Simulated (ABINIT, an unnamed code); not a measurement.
# Cs (Im-3m): electron-phonon coupling, part 4 of 6

How strong is the electron-phonon coupling in Cs (Im-3m)?

ABINIT 10.8.3; DFT PBE, scalar-relativistic, plane waves, PseudoDojo norm-conserving pseudopotentials.

So far. Step 7 (Dispersion): All branches are real along the path. Step 8 (Sums over the zone): At 300 K the heat capacity has reached 100 % of the Dulong-Petit value. The relaxed cell has a = 6.163 Å (conventional setting).

**10. Coupling on the Fermi surface**

The double-delta sum over the Fermi surface is done by tetrahedra, which need no width.

Input file eph.abi:

```
# electron-phonon driver
optdriver 7
eph_task 1
getwfk_filepath "nscfo_WFK"
getddb_filepath "all_DDB"
getdvdb_filepath "all_DVDB"
ddb_ngqpt 6 6 6
eph_intmeth 2
eph_fsewin 0.15
symdynmat 0
dipdip 0
dipquad 0
quadquad 0
ph_ngqpt 18 18 18
ph_nqshift 1
ph_qshift 0.0 0.0 0.0
ph_intmeth 1
ph_smear 3.0 meV
ph_ndivsm 8
ph_nqpath 6
ph_qpath 
    0.0 0.0 0.0
    0.5 -0.5 0.5
    0.0 0.0 0.5
    0.0 0.0 0.0
    0.25 0.25 0.25
    0.5 -0.5 0.5
prtphdos 0

# basis, mesh and filling
ecut 19.0
ngkpt 12 12 12
nshiftk 1
shiftk 0.0 0.0 0.0
istwfk *1
occopt 7
tsmear 0.01
nband 10
nstep 100
diemac 1000000.0
prtebands 0
prtgsr 0

# cell and atoms
acell 10.08644598 10.08644598 10.08644598
rprim 
    -0.5773502692 0.5773502692 0.5773502692
    0.5773502692 -0.5773502692 0.5773502692
    0.5773502692 0.5773502692 -0.5773502692
ntypat 1
znucl 55
natom 1
typat 1
xred 
    0.0 0.0 0.0
pp_dirpath "./pseudo"
pseudos "Cs.upf"
```

The run is started by

```bash
> mrgdv merge all_DVDB dfpt_gammao_POT1 dfpt_qo_DS10_POT1 dfpt_qo_DS10_POT3 dfpt_qo_DS11_POT1 dfpt_qo_DS11_POT3 dfpt_qo_DS12_POT1 dfpt_qo_DS12_POT2 dfpt_qo_DS12_POT3 dfpt_qo_DS13_POT1 dfpt_qo_DS14_POT1 dfpt_qo_DS14_POT3 dfpt_qo_DS15_POT1 dfpt_qo_DS1_POT1 dfpt_qo_DS1_POT2 dfpt_qo_DS2_POT1 dfpt_qo_DS2_POT2 dfpt_qo_DS3_POT1 dfpt_qo_DS3_POT2 dfpt_qo_DS4_POT1 dfpt_qo_DS4_POT3 dfpt_qo_DS5_POT1 dfpt_qo_DS5_POT2 dfpt_qo_DS5_POT3 dfpt_qo_DS6_POT1 dfpt_qo_DS6_POT3 dfpt_qo_DS7_POT1 dfpt_qo_DS8_POT1 dfpt_qo_DS8_POT2 dfpt_qo_DS9_POT1
> OMP_NUM_THREADS=1 mpirun -n 4 abinit eph.abi > eph.log
```

eph.abo, the main output file:

```text
[banners, grids, parts of the stress and lines that vanish by symmetry left out]
- input  file    -> eph.abi
- output file    -> eph.abo
- root for input  files -> ephi
- root for output files -> epho

 Symmetries : space group Im -3 m (#229); Bravais cI (body-center cubic)
================================================================================
 Values of the parameters that define the memory need of the present run
     intxc =       0    ionmov =       0      iscf =       7    lmnmax =       8
     lnmax =       8     mgfft =      40  mpssoang =       4    mqgrid =    3001
     natom =       1  nloc_mem =       1    nspden =       1   nspinor =       1
    nsppol =       1      nsym =      48    n1xccc =    2501    ntypat =       1
    occopt =       7   xclevel =       2
-    mband =          10        mffmem =           1         mkmem =          18
       mpw =        3160          nfft =       64000          nkpt =          72
================================================================================
================================================================================

--------------------------------------------------------------------------------
------------- Echo of variables that govern the present computation ------------
--------------------------------------------------------------------------------
-
- outvars: echo of selected default values
-   iomode0 =  0 , fftalg0 =312 , wfoptalg0 =  0
-
- outvars: echo of global parameters not present in the input file
-  max_nthreads =    1
-
 -outvars: echo values of preprocessed input variables --------
            acell      1.0086445980E+01  1.0086445980E+01  1.0086445980E+01 Bohr
              amu      1.32905430E+02
        ddb_ngqpt        6    6    6
           dipdip           0
          dipquad           0
             ecut      1.90000000E+01 Hartree
       eph_fsewin      1.50000000E-01 Hartree
-          fftalg         312
           istwfk        1    0    0    0    0    0    1    0    0    0
                         0    0    0    0    0    0    0    0    0    0
                         0    0    0    0    0    0    0    0    0    0
                         0    0    0    0    0    0    0    0    0    0
                         0    0    0    0    0    0    0    0    0    0
                       outvar_i_n : Printing only first  50 k-points.
              ixc     -101130
              kpt      0.00000000E+00  0.00000000E+00  0.00000000E+00
                       8.33333333E-02  0.00000000E+00  0.00000000E+00
                       1.66666667E-01  0.00000000E+00  0.00000000E+00
                       2.50000000E-01  0.00000000E+00  0.00000000E+00
                       [...]
                       outvar_i_n : Printing only first  50 k-points.
         kptrlatt       12    0    0      0   12    0      0    0   12
          kptrlen      1.21037352E+02
P           mkmem          18
            natom           1
            nband          10
            ngfft          40      40      40
             nkpt          72
            nstep         100
             nsym          48
           ntypat           1
              occ      2.000000  2.000000  2.000000  2.000000  1.000000  0.000000
                       0.000000  0.000000  0.000000  0.000000
                       2.000000  2.000000  2.000000  2.000000  1.000000  0.000000
                       0.000000  0.000000  0.000000  0.000000
                       [...]
                       prtocc : prtvol=0, do not print more k-points.
           occopt           7
        optdriver           7
       ph_intmeth        1
        ph_ndivsm           8
         ph_ngqpt       18   18   18
        ph_nqpath           6
         ph_smear      1.10247967E-04 Hartree
        prtebands           0
           prtgsr           0
         prtphdos           0
         quadquad           0
            rprim     -5.7735026920E-01  5.7735026920E-01  5.7735026920E-01
                       5.7735026920E-01 -5.7735026920E-01  5.7735026920E-01
                       5.7735026920E-01  5.7735026920E-01 -5.7735026920E-01
          spgroup         229
        symdynmat        0
           symrel      1  0  0   0  1  0   0  0  1      -1  0  0   0 -1  0   0  0 -1
                      -1 -1 -1   0  0  1   0  1  0       1  1  1   0  0 -1   0 -1  0
                       0  1  0   1  0  0  -1 -1 -1       0 -1  0  -1  0  0   1  1  1
                       0  0  1  -1 -1 -1   1  0  0       0  0 -1   1  1  1  -1  0  0
                       [...]
            typat      1
              wtk        0.00058    0.00694    0.00694    0.00694    0.00694    0.00694
                         0.00347    0.01389    0.02778    0.02778    0.02778    0.02778
                         0.01389    0.02778    0.02778    0.01389    0.01389    0.02778
                         0.00463    0.00463    0.01389    0.01389    0.01389    0.00694
                       [...]
                       outvars : Printing only first  50 k-points.
            znucl       55.00000

================================================================================

 chkinp: Checking input parameters for consistency.

================================================================================
== DATASET  1 ==================================================================
-   mpi_nproc: 4, omp_nthreads: 1 (-1 if OMP is not activated)

--- !DatasetInfo
iteration_state: {dtset: 1, }
dimensions: {natom: 1, nkpt: 72, mband: 10, nsppol: 1, nspinor: 1, nspden: 1, mpw: 3160, }
cutoff_energies: {ecut:  19.0, pawecutdg:  -1.0, }
electrons: {nelect:   9.00000000E+00, charge:   0.00000000E+00, occopt:   7.00000000E+00, tsmear:   1.00000000E-02, }
meta: {optdriver: 7, eph_task: 1, }
...

 mkfilename: getwfk from: nscfo_WFK

 mkfilename: getddb from: all_DDB

 mkfilename: getdvdb from: all_DVDB

- Reading GS states from WFK file: nscfo_WFK
- Reading DDB from file: all_DDB
- Reading DVDB from file: all_DVDB

  ==== Info on the Cryst% object ====
 Real(R)+Recip(G) space primitive vectors, cartesian coordinates (Bohr,Bohr^-1):
 R(1)= -5.8234123  5.8234123  5.8234123  G(1)=  0.0000000  0.0858603  0.0858603
 R(2)=  5.8234123 -5.8234123  5.8234123  G(2)=  0.0858603  0.0000000  0.0858603
 R(3)=  5.8234123  5.8234123 -5.8234123  G(3)=  0.0858603  0.0858603  0.0000000
 Unit cell volume ucvol=  7.8993728E+02 bohr^3
 Angles (23,13,12)=  1.09471221E+02  1.09471221E+02  1.09471221E+02 degrees
 Time-reversal symmetry is present
 Reduced atomic positions [iatom, xred, symbol]:
    1)    0.0000000  0.0000000  0.0000000  Cs

 DDB file with 16 blocks has been read.
- Cannot find dielectric tensor and Born effective charges in DDB file: all_DDB
 Values initialized with zeros.
- Cannot find quadrupole tensor in DDB file: all_DDB
 Values initialized with zeros.
       Homogeneous q point set in the B.Z.
 Grid q points  :      216
 greater than 80, so only write 20 of them
  1)   0.00000000E+00  0.00000000E+00  0.00000000E+00
  2)   1.66666667E-01  0.00000000E+00  0.00000000E+00
  3)   3.33333333E-01  0.00000000E+00  0.00000000E+00
  4)   5.00000000E-01  0.00000000E+00  0.00000000E+00
  5)  -3.33333333E-01  0.00000000E+00  0.00000000E+00
  6)  -1.66666667E-01  0.00000000E+00  0.00000000E+00
  7)   0.00000000E+00  1.66666667E-01  0.00000000E+00
  8)   1.66666667E-01  1.66666667E-01  0.00000000E+00
  9)   3.33333333E-01  1.66666667E-01  0.00000000E+00
 10)   5.00000000E-01  1.66666667E-01  0.00000000E+00
 11)  -3.33333333E-01  1.66666667E-01  0.00000000E+00
 12)  -1.66666667E-01  1.66666667E-01  0.00000000E+00
 13)   0.00000000E+00  3.33333333E-01  0.00000000E+00
 14)   1.66666667E-01  3.33333333E-01  0.00000000E+00
 15)   3.33333333E-01  3.33333333E-01  0.00000000E+00
 16)   5.00000000E-01  3.33333333E-01  0.00000000E+00
 17)  -3.33333333E-01  3.33333333E-01  0.00000000E+00
 18)  -1.66666667E-01  3.33333333E-01  0.00000000E+00
 19)   0.00000000E+00  5.00000000E-01  0.00000000E+00
 20)   1.66666667E-01  5.00000000E-01  0.00000000E+00

 The interatomic forces have been obtained

--- Pseudopotential description ------------------------------------------------
- pspini: atom type   1  psp file is ./pseudo/Cs.upf

   2.05349721E+02                                ecore*ucvol(ha*bohr**3)
--------------------------------------------------------------------------------

 Linear tetrahedron method.
 Mesh step:  10.0 (meV) with npts: 3143
 From emin: -24.7 to emax:   6.7 (eV)
 Number of k-points in the IBZ: 72
 Fermi level:   1.39584512E+00 (eV)
 Total electron DOS at Fermi level in states/eV:   1.41487910E+00
 Total number of electrons at eF:    9.0

- Writing electron DOS to file: epho_EDOS

 ==== Fermi surface info ====
 FS integration done with tetrahedron method
 Total number of k-points in the full mesh: 1728
 For spin: 1
    Number of BZ k-points close to the Fermi surface: 1728 [100.0 %]
    Maximum number of bands crossing the Fermi level: 6
    min band: 5
    Max band: 10

 q-point =    0.000000E+00    0.000000E+00    0.000000E+00
 Mode number    Frequency (Ha)  Linewidth (Ha)  Lambda(q,n)
    1        0.000000E+00    0.000000E+00    0.000000E+00
    2        0.000000E+00    0.000000E+00    0.000000E+00
    3        0.000000E+00    0.000000E+00    0.000000E+00

 q-point =    1.666667E-01    0.000000E+00    0.000000E+00
 Mode number    Frequency (Ha)  Linewidth (Ha)  Lambda(q,n)
    1        1.565835E-05    5.863922E-10    1.977316E-02
    2        4.887283E-05    5.837784E-10    2.020659E-03
    3        7.567255E-05    1.533745E-07    2.214402E-01

 q-point =    3.333333E-01    0.000000E+00    0.000000E+00
 Mode number    Frequency (Ha)  Linewidth (Ha)  Lambda(q,n)
    1        2.703840E-05    5.694570E-10    6.439899E-03
    2        8.516512E-05    5.729177E-10    6.530536E-04
    3        1.359861E-04    1.620029E-07    7.242928E-02

 q-point =    5.000000E-01    0.000000E+00    0.000000E+00
 Mode number    Frequency (Ha)  Linewidth (Ha)  Lambda(q,n)
    1        3.097820E-05    7.753285E-10    6.679649E-03
    2        9.858466E-05    1.186641E-09    1.009440E-03
    3        1.592755E-04    1.638319E-07    5.339255E-02

 q-point =    1.666667E-01    1.666667E-01    0.000000E+00
 Mode number    Frequency (Ha)  Linewidth (Ha)  Lambda(q,n)
[...]
q-point =    3.333333E-01    1.666667E-01    0.000000E+00
 Mode number    Frequency (Ha)  Linewidth (Ha)  Lambda(q,n)
[...]
q-point =    3.333333E-01    3.333333E-01    0.000000E+00
 Mode number    Frequency (Ha)  Linewidth (Ha)  Lambda(q,n)
[...]
q-point =    1.666667E-01    1.666667E-01    1.666667E-01
 Mode number    Frequency (Ha)  Linewidth (Ha)  Lambda(q,n)
[...]
q-point =    3.333333E-01    1.666667E-01    1.666667E-01
 Mode number    Frequency (Ha)  Linewidth (Ha)  Lambda(q,n)
[...]
q-point =   -1.666667E-01    1.666667E-01    1.666667E-01
 Mode number    Frequency (Ha)  Linewidth (Ha)  Lambda(q,n)
[...]
q-point =   -3.333333E-01    3.333333E-01    1.666667E-01
 Mode number    Frequency (Ha)  Linewidth (Ha)  Lambda(q,n)
[...]
q-point =    5.000000E-01    5.000000E-01    1.666667E-01
 Mode number    Frequency (Ha)  Linewidth (Ha)  Lambda(q,n)
[...]
q-point =   -3.333333E-01    5.000000E-01    1.666667E-01
 Mode number    Frequency (Ha)  Linewidth (Ha)  Lambda(q,n)
[...]
q-point =   -3.333333E-01    3.333333E-01    3.333333E-01
 Mode number    Frequency (Ha)  Linewidth (Ha)  Lambda(q,n)
[...]
3        1.296015E-04    1.002784E-07    4.935912E-02

 q-point =    5.000000E-01    5.000000E-01    3.333333E-01
 Mode number    Frequency (Ha)  Linewidth (Ha)  Lambda(q,n)
    1        1.261341E-04    6.542740E-08    3.399967E-02
    2        1.375183E-04    2.455945E-08    1.073687E-02
    3        1.504341E-04    7.206915E-08    2.632917E-02

 q-point =    5.000000E-01    5.000000E-01    5.000000E-01
 Mode number    Frequency (Ha)  Linewidth (Ha)  Lambda(q,n)
    1        1.486926E-04    2.671150E-08    9.988490E-03
    2        1.486926E-04    2.671056E-08    9.988137E-03
    3        1.486926E-04    1.870815E-08    6.995719E-03

 lambda=   0.1715

== END DATASET(S) ==============================================================
================================================================================

 -outvars: echo values of variables after computation
            acell      1.0086445980E+01  1.0086445980E+01  1.0086445980E+01 Bohr
           etotal      0.0000000000E+00
            fcart      0.0000000000E+00  0.0000000000E+00  0.0000000000E+00
           strten      0.0000000000E+00  0.0000000000E+00  0.0000000000E+00
================================================================================
```

Numbers from this step:

| Property | Result |
| --- | --- |
| electron-phonon coupling constant | 0.1715 |
| density of states at the Fermi level | 1.415 states/eV/cell |
| logarithmic mean frequency weighted by the coupling | 23.9 K |

Couplings of single modes at the solved wavevectors; frequencies and widths converted from Hartree. Mode couplings, the first 40 of 44 rows:

```csv
q (fractions),mode,frequency (cm⁻¹),lambda,linewidth (GHz)
0.1667 0 0,2,10.7,0.002,0
0.1667 0 0,3,16.6,0.2214,1.01
0.3333 0 0,1,5.9,0.0064,0
0.3333 0 0,2,18.7,7.00e-4,0
0.3333 0 0,3,29.8,0.0724,1.07
0.5 0 0,1,6.8,0.0067,0.01
0.5 0 0,2,21.6,0.001,0.01
0.5 0 0,3,35,0.0534,1.08
0.1667 0.1667 0,1,9.9,0.2945,0.48
0.1667 0.1667 0,2,16.5,0.0414,0.19
0.1667 0.1667 0,3,26.3,0.0645,0.73
0.3333 0.1667 0,1,11.9,0.1765,0.42
0.3333 0.1667 0,2,23.2,0.0217,0.19
0.3333 0.1667 0,3,32.8,0.0417,0.74
0.3333 0.3333 0,1,14.4,0.0996,0.34
0.3333 0.3333 0,2,30,0.027,0.4
0.3333 0.3333 0,3,30,0.0271,0.4
0.1667 0.1667 0.1667,1,18.4,0.039,0.22
0.1667 0.1667 0.1667,2,18.4,0.0392,0.22
0.1667 0.1667 0.1667,3,31.1,0.0415,0.67
0.3333 0.1667 0.1667,1,19.2,0.0437,0.27
0.3333 0.1667 0.1667,2,25,0.0304,0.31
0.3333 0.1667 0.1667,3,30.9,0.0416,0.66
-0.1667 0.1667 0.1667,1,15.4,0.0916,0.36
-0.1667 0.1667 0.1667,2,15.4,0.0916,0.36
-0.1667 0.1667 0.1667,3,17.7,0.12,0.62
-0.3333 0.3333 0.1667,1,16.3,0.0367,0.16
-0.3333 0.3333 0.1667,2,22.1,0.0346,0.28
-0.3333 0.3333 0.1667,3,29.2,0.0439,0.62
0.5 0.5 0.1667,1,16.3,0.0283,0.12
0.5 0.5 0.1667,2,24.8,0.025,0.25
0.5 0.5 0.1667,3,34.2,0.0366,0.71
-0.3333 0.5 0.1667,1,19.2,0.0074,0.05
-0.3333 0.5 0.1667,2,28.5,0.0121,0.16
-0.3333 0.5 0.1667,3,32.2,0.026,0.45
-0.3333 0.3333 0.3333,1,27.7,0.0139,0.18
-0.3333 0.3333 0.3333,2,27.7,0.0139,0.18
-0.3333 0.3333 0.3333,3,28.4,0.0494,0.66
0.5 0.5 0.3333,1,27.7,0.034,0.43
0.5 0.5 0.3333,2,30.2,0.0107,0.16
```

ω_log is not in the output file: it is worked out here from the mode couplings with the weights of the stars. The run also writes an interpolated α²F; it is smeared by 3 meV, which distorts soft spectra, and is not used here.

λ sums to 0.17 on the q mesh, where the acoustic modes at Γ count as zero; the strongest single coupling, 0.29, is that of mode 1 at q = (0.1667 0.1667 0) (the Gaussian sums give totals of 0.23 and 0.17).

(Continued in part 5 of 6.)

[Host names and launcher messages were left out of these logs when they were recorded.]

[Logs are printed without paths, hosts, clocks, repeated set-up lines and the standing remarks that a program may print on its own settings, such as how far it seeks lower states.]

[Hosts, paths, dates, database ids (printed as entryN), source tags and the programs' standing remarks are cut or masked in the printed files.]
